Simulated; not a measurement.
# What CsPbF3 (Pm-3m) distorts into, part 3 of 3

Wanted: the energy along a soft mode of CsPbF3 (Pm-3m) and the structure at the end.

DFT PBEsol, scalar-relativistic, plane waves, PAW; PAW set soft_1.

So far. Step 5 (Energy along the mode, all amplitudes (two of the runs …): The lowest of the steps tried is at 0.45 Å, 5.46 meV/atom below the parent; the bottom of the well need not coincide with a step. Step 7 (The new phase in its own primitive cell): The largest force component left is 0.032 meV/Å and the pressure is -0.002 GPa, within the tolerances set. The cell now holds 21.91 Å³/atom. The relaxed cell has a = 6.717, c = 4.855 Å (conventional setting).

## Step 8: Modes of the new phase, k-mesh 4×4×6

A relaxed structure may still be a saddle point, so its zone-centre modes are computed. The response to a homogeneous field gives the Born charges and the dielectric tensor.

input.yaml

```yaml
crystal:
  lattice:
    - [6.7174159541, 0.0, 0.0]
    - [0.0, 6.7174159541, 0.0]
    - [0.0, 0.0, 4.8550860292]
  atoms:
    - { symbol: Cs, position: [0.0, 0.5, 0.5] }
    - { symbol: Cs, position: [0.5, 0.0, 0.5] }
    - { symbol: Pb, position: [0.5, 0.5, 0.0] }
    - { symbol: Pb, position: [0.0, 0.0, 0.0] }
    - { symbol: F, position: [0.5, 0.5, 0.5] }
    - { symbol: F, position: [0.0, 0.0, 0.5] }
    - { symbol: F, position: [0.1978997408, 0.3021002592, 0.0] }
    - { symbol: F, position: [0.8021002592, 0.6978997408, 0.0] }
    - { symbol: F, position: [0.3021002592, 0.8021002592, 0.0] }
    - { symbol: F, position: [0.6978997408, 0.1978997408, 0.0] }
kpoints:
  mp_grid: { grid: [4, 4, 6] }
hamiltonian:
  xc: pbesol
  pseudopotentials: { kind: paw, paw: { folder: soft_1 }, xc_functional: pbe }
scf:
  occupations: { method: fixed }
output:
  eigenvalues: true
phonons:
  method: dfpt
  dielectric: true
  rigid_motions: translations
```

On the command line:

```
dft run input.yaml --threads 4 --pin off --max-ram 10240MiB --backend cpu --events-out ev --progress --plain --runs-dir out
```

Numbers of over 12 decimals in the logs are rounded to 6 here.

Log:

```text
[...]
Crystal: 10 atoms, lattice volume = 219.079 Å³
Basis set: ecut = 420 eV, 4241 PW (Γ), exchange–correlation on 96×96×72 points (8 copies of the dense FFT grid, shifted against one another)
Bands: 54, of which v1, the nominal top of the filled ones, is band 44 counted from 1 (43 counted from 0)
Symmetry: 16 space group operations
k-points: 52 of 96 (irreducible under 1 space group operation, time reversal used)
[...]
SCF iter   1: F=—  HF=-39504.514191 eV  |F-HF|=—  |Δ(HF+E_count)|=         —  Δρ=1.25e-1  dr2=2.87e1  ethr=3.10e-3  ⟨swp⟩=5.5  Hψ=10827  notcnv=0  defer=331
[...]
SCF iter  12: F=-39496.975246 eV  HF=-39496.975246 eV  |F-HF|=3.64e-11  |Δ(HF+E_count)|=  5.31e-10  Δρ=2.19e-7  dr2=7.36e-11  ethr=1.00e-12  ⟨swp⟩=17.8  Hψ=20892  notcnv=0
SCF 1 converged in 12 iterations: F = -39496.975246 eV  dr2 = 7.36e-11
[...]
DFPT response loops at Γ: preconditioner auto → Resta (q_TF=auto, 2.344 Å⁻¹)  ε∞=4.6 (no band partly filled); β = 1.00, the filter's whole step (`scf.mixing.beta` (0.50) is not read by the response loops at its default; to damp them type it under 1.00, their step now; it binds the ground state too); Broyden in place of MSR1
── the response to a field inside a basis, on 6×6×8 k-points: an SCF that follows is theirs, and a resumed run solves both again ──
Bands: 45, of which v1, the nominal top of the filled ones, is band 44 counted from 1 (43 counted from 0)
k-points: 24 of 288
[...]
Eigensolver: Dense (24 Hₖ)
SCF iter   1: F=—  HF=-39496.565236 eV  |F-HF|=—  |Δ(HF+E_count)|=         —  Δρ=5.67e-4  dr2=1.99e-4  ethr=1.00e-1
[...]
SCF iter   5: F=-39496.565409 eV  HF=-39496.565408 eV  |F-HF|=1.33e-7  |Δ(HF+E_count)|=   6.72e-7  Δρ=4.92e-6  dr2=7.13e-8  ethr=8.94e-10
SCF 1 converged in 5 iterations: F = -39496.565409 eV  dr2 = 7.13e-8
[...]
SCF converged after 12 iterations
Free energy (F): -39496.975246 eV
[...]
Internal energy: -39496.975246 eV  (E = F + TS)
E sigma→0 (E₀):  -39496.975246 eV
Fermi energy:    5.426075 eV
[...]
--- Band table (eV; the first three rows and the last of 52) ---
  k-point 0: bands = [... 40 lower, 2.2326, 2.2625, 2.3629, 4.5238, 9.3737, 9.3737, 10.2829, 10.3400, ... 6 higher]
  k-point 1: bands = [... 40 lower, 2.2088, 2.2088, 2.5876, 4.6506, 9.0880, 9.0880, 9.8868, 10.1798, ... 6 higher]
  k-point 2: bands = [... 40 lower, 2.2247, 2.2456, 3.1658, 5.0605, 8.6067, 8.6067, 8.9445, 9.0586, ... 6 higher]
  k-point 51: bands = [... 40 lower, 2.2581, 2.2581, 4.5751, 4.5751, 9.2054, 9.2054, 9.2245, 9.2245, ... 6 higher]
--- Phonons (Γ-DFPT): 8 representative perturbations + reference, on 52 of 96 k-points (Σ response iterations 30) ---
  k mesh reduced under 1 symmetry operation, with k and −k counted as one. Each operation leaves every solved perturbation unchanged. A smaller set is not considered because the run solves the response to a homogeneous field
  ASR residual: 2.645e-4 → 0.000e0 eV/Å²; symmetrization residual: 1.099e-5 eV/Å²
  ASR residual per site (eV/Å²): 6.51e-5 6.51e-5 1.23e-5 1.23e-5 2.65e-4 2.65e-4 1.52e-4 1.52e-4 1.52e-4 1.52e-4
  Γ frequencies (cm⁻¹): -21.63 -21.63 0.00 0.00 0.00 30.64 32.79 32.79 36.37 49.82 49.82 56.01 56.01 57.27 66.57 84.26 84.26 93.16 104.94 111.49 111.49 126.41 126.41 138.81 144.99 144.99 147.89 185.16 300.26 385.34
  ε∞ (high-frequency dielectric tensor):
        3.025292     0.000000     0.000000
        0.000000     3.025292     0.000000
        0.000000     0.000000     3.121761
  softest optical mode at Γ: -21.63 cm⁻¹; the repairs (sum rule, projections) moved no ω² at Γ by more than (2.93 cm⁻¹)²
  Born effective charges Z* (e; rows j = field, columns β = displacement):
    site 0:
         1.28226   -0.11482    0.00000
        -0.11482    1.28226    0.00000
         0.00000    0.00000    1.44439
    site 1:
         1.28226    0.11482    0.00000
         0.11482    1.28226    0.00000
         0.00000    0.00000    1.44439
    site 2:
         3.25659   -0.16661    0.00000
         0.16661    3.25659    0.00000
         0.00000    0.00000    3.27236
    site 3:
         3.25659    0.16661    0.00000
        -0.16661    3.25659    0.00000
         0.00000    0.00000    3.27236
    site 4:
        -0.75718   -0.00174    0.00000
         0.00174   -0.75718    0.00000
         0.00000    0.00000   -3.11886
    site 5:
        -0.75718    0.00174    0.00000
        -0.00174   -0.75718    0.00000
         0.00000    0.00000   -3.11886
    site 6:
        -1.89084   -1.09010    0.00000
        -1.09010   -1.89084    0.00000
         0.00000    0.00000   -0.79894
    site 7:
        -1.89084   -1.09010    0.00000
        -1.09010   -1.89084    0.00000
         0.00000    0.00000   -0.79894
    site 8:
        -1.89084    1.09010    0.00000
         1.09010   -1.89084    0.00000
         0.00000    0.00000   -0.79894
    site 9:
        -1.89084    1.09010    0.00000
         1.09010   -1.89084    0.00000
         0.00000    0.00000   -0.79894
  Z* charge neutrality: 9.287e-3 e pre-enforcement
  solved inside a basis spanned on kpoints, on 6×6×8 k-points, its susceptibility summed on 8×8×10: ε∞ is read to err by 1.0e-2, Z* by 1.9e-2 e (field_mesh: kpoints solves on kpoints); Z* is corrected for what the basis lacks
  optical modes at Γ without the LO–TO term, one row a degenerate level:
      ω (cm⁻¹)  modes    IR ((D/Å)²/amu)
        -21.63      2             0.0430
         30.64      1             0.0000
         32.79      2             0.4593
         36.37      1             0.0000
         49.82      2             0.0080
         56.01      2             2.7646
         57.27      1             1.2255
[...]
optical modes at Γ + LO–TO along q̂ = [1.0000, 0.0000, 0.0000]:
      ω (cm⁻¹)  modes    IR ((D/Å)²/amu)
[...]
optical modes at Γ + LO–TO along q̂ = [0.0000, 1.0000, 0.0000]:
      ω (cm⁻¹)  modes    IR ((D/Å)²/amu)
[...]
optical modes at Γ + LO–TO along q̂ = [0.0000, 0.0000, 1.0000]:
      ω (cm⁻¹)  modes    IR ((D/Å)²/amu)
[...]
68.03      1             0.0167
         84.26      2             0.1983
         93.16      1             0.0000
        104.94      1             0.0000
        111.49      2             0.0000
        126.41      2             2.2677
        138.81      1             0.0000
        144.99      2            49.2081
        185.16      1             0.0000
        300.26      1             0.0000
        337.89      1            29.7959
        385.34      1             0.0000
```

It took 3.8 min on 4 threads of Arm Neoverse V2, shared host; peak memory 2.8 GiB.

This step gave:

```
sum-rule residual before enforcement                    : 2.65e-4 eV/Å²
miss of the charge sum rule                             : 0.009287 e
estimated error of the dielectric tensor                : 0.01009
estimated error of the Born charges                     : 0.01933 e
point group                                             : 4/mmm
highest optical mode at the zone centre (no LO-TO term) : 385.3 cm⁻¹
lowest optical zone-centre mode                         : -21.63 cm⁻¹
mean high-frequency dielectric constant                 : 3.057
largest Born charge (third of the trace)                : 3.262 e
top of the zone-centre spectrum with the field          : 385.3 cm⁻¹
```

Without the LO-TO term. Patterns of degenerate modes are one choice out of their space. Modes at Γ, with each element's share of the kinetic energy (negative means imaginary):

```csv
mode,frequency (cm⁻¹),symmetry,Cs %,Pb %,F %
1,-21.6,Eu,61,4,35
2,-21.6,Eu,61,4,35
3,0.0,acoustic,33,52,14
4,0.0,acoustic,33,52,14
5,0.0,acoustic,33,52,14
6,30.6,B1u,79,0,21
7,32.8,Eu,36,2,62
8,32.8,Eu,36,2,62
9,36.4,A1u,0,81,19
10,49.8,Eu,1,24,74
11,49.8,Eu,1,24,74
12,56.0,Eu,38,26,36
13,56.0,Eu,38,26,36
14,57.3,A2u,20,20,60
15,66.6,A2u,47,10,43
16,84.3,Eu,21,1,77
17,84.3,Eu,21,1,77
18,93.2,B1u,21,0,79
19,104.9,A1g,0,0,100
20,111.5,Eg,0,0,100
21,111.5,Eg,0,0,100
22,126.4,Eu,9,68,23
23,126.4,Eu,9,68,23
24,138.8,A1u,0,19,81
25,145.0,Eu,0,22,78
26,145.0,Eu,0,22,78
27,147.9,A2u,0,17,83
28,185.2,B2g,0,0,100
29,300.3,B1g,0,0,100
30,385.3,A2g,0,0,100
```

Displacements in mode 1 (-21.6 cm⁻¹), the largest set to 1:
```
Cs1  0.05 -0.47  0.00
Cs2 -0.53  0.71  0.00
Pb3  0.11  0.10  0.00
Pb4 -0.01 -0.15  0.00
F5   0.43 -0.93  0.00
F6   1.00  0.22  0.00
F7   0.51 -0.70  0.00
F8   0.51 -0.70  0.00
F9  -0.07  0.48  0.00
F10 -0.07  0.48  0.00
```

Displacements in mode 8 (32.8 cm⁻¹), the largest set to 1:
```
Cs1  0.31 -0.31  0.00
Cs2 -0.02 -0.01  0.00
Pb3 -0.02  0.06  0.00
Pb4 -0.06  0.03  0.00
F5  -0.96  0.47  0.00
F6  -0.37  1.00  0.00
F7  -0.01  0.00  0.00
F8  -0.01  0.00  0.00
F9   0.11 -0.10  0.00
F10  0.11 -0.10  0.00
```

Optical modes at the zone centre, without and with the macroscopic field of the longitudinal modes; each column is sorted by frequency, so a row need not hold one and the same mode. Modes with and without the field, by row:

```csv
rank among optical modes,no field (cm⁻¹),"q along (1, 0, 0) (cm⁻¹)","q along (0, 0, 1) (cm⁻¹)"
1,-21.6,-21.6,-21.6
2,-21.6,-21.4,-21.6
3,30.6,30.6,30.6
4,32.8,32.8,32.8
5,32.8,34.2,32.8
6,36.4,36.4,36.4
7,49.8,49.8,49.8
8,49.8,49.8,49.8
9,56,56,56
10,56,57.3,56
11,57.3,62.5,61.9
12,66.6,66.6,68
13,84.3,84.3,84.3
14,84.3,84.6,84.3
15,93.2,93.2,93.2
16,104.9,104.9,104.9
17,111.5,111.5,111.5
18,111.5,111.5,111.5
19,126.4,126.4,126.4
20,126.4,127.3,126.4
21,138.8,138.8,138.8
22,145,145,145
23,145,147.9,145
24,147.9,185.2,185.2
25,185.2,300.3,300.3
26,300.3,329.1,337.9
27,385.3,385.3,385.3
```

Born charge (rows field, columns displacement) (e), principal values of the symmetric part by kind of site:

```csv
atom,atoms with these values,low,middle,high,mean
Cs1,2,1.17,1.40,1.44,1.34
Pb3,2,3.26,3.26,3.27,3.26
F5,2,-3.12,-0.76,-0.76,-1.54
F7,4,-2.98,-0.80,-0.80,-1.53
```

In full for Cs1:

```
 1.28 -0.11  0.00
-0.11  1.28  0.00
 0.00  0.00  1.44
```

High-frequency dielectric tensor:

```
3.03 0.00 0.00
0.00 3.03 0.00
0.00 0.00 3.12
```

Transverse modes; imaginary modes are left out. Infrared lines, with heights relative to the strongest:

```csv
position (cm⁻¹),relative intensity
31,0.0
33,0.9
36,0.0
50,0.0
56,5.6
57,2.5
67,0.4
84,0.4
93,0.0
105,0.0
112,0.0
126,4.6
139,0.0
145,100
148,58
185,0.0
300,0.0
385,0.0
```

Before it was imposed, the acoustic sum rule was missed by 2.6e-4 eV/Å² and the charge sum rule by 0.0093 e. Small misses are needed for a sound result but don't prove that mesh and cutoff are converged. The lowest optical mode is imaginary, 21.6i cm⁻¹, so the energy falls along it.

## Step 9: The phases reached

The phases reached along the modes that were followed are set side by side.

Energies are those of the first relaxation, on the mesh of the frozen mode; space group, volume and gap are those of the last relaxation. Phases, by row:

```csv
mode frozen in,space group,energy from parent (meV/atom),volume (Å³/atom),gap on mesh (eV),lowest zone-centre optical mode (cm⁻¹),largest shift (Å)
parent,Pm-3m,0,22.32,2.626,–,–
"q = (-0.5, -0.5, -0.5), 68i cm⁻¹",I4/mcm,-8.29,21.88,2.872,-22,0.508
"q = (-0.5, -0.5, -0.5), 68i cm⁻¹",R-3c,-7.89,21.93,2.75,-57.1,0.4
"q = (-0.5, -0.5, -0.5), 68i cm⁻¹",Imma,-8.53,21.91,2.83,-26.8,0.484
"q = (0, -0.5, -0.5), 66i cm⁻¹",P4/mbm,-7.27,21.91,2.857,-21.6,0.495
```

## Step 10: Results

```yaml
unstable_mode_of_the_parent: q = (0, -0.5, -0.5), 66i cm⁻¹
depth_at_the_lowest_point_sampled: 5.46 meV/atom
largest_atomic_shift_at_that_point: 0.45 Å
space_group_reached_within_0p01_a: P4/mbm
energy_gained_over_the_parent_first_relaxation_on_the_mesh_of_the_frozen_mode: 7.27 meV/atom
volume_per_atom_phase_reached: 21.9 Å³
gap_on_the_k_mesh_phase_reached: 2.86 eV
lowest_optical_zone_centre_mode_phase_reached: -21.6 cm⁻¹
highest_optical_mode_at_the_zone_centre_no_lo_to_term_phase_reached: 385 cm⁻¹
```

Along this mode the structure falls into P4/mbm, 7.27 meV/atom below the parent. At the parent's cell the well is 5.461 meV/atom deep on the steps tried, with its lowest point at a shift of 0.45 Å. Relaxing atoms and cell changes the gain by +1.81 meV/atom against the lowest step (energies at zero smearing). The new phase still has an imaginary mode at the zone centre of its cell, so it is a saddle point on the way to a lower structure. Of the 4 patterns followed to their end from this parent, this one ends 1.26 meV/atom above the lowest, Imma. Another end point lies within 1 meV/atom; how such a difference moves with mesh and cutoff was not tested. Each path keeps the symmetry of its pattern, so a lower phase may lie along a pattern not tried. Spin-orbit coupling is left out, which can matter for the heavy elements here. The PAW files were made for PBE and serve the other functionals too.

[Logs are printed without paths, hosts, clocks, repeated set-up lines and the standing remarks that a program may print on its own settings, such as how far it seeks lower states.]

[Hosts, paths, dates, database ids (printed as entryN), source tags and the programs' standing remarks are cut or masked in the printed files.]
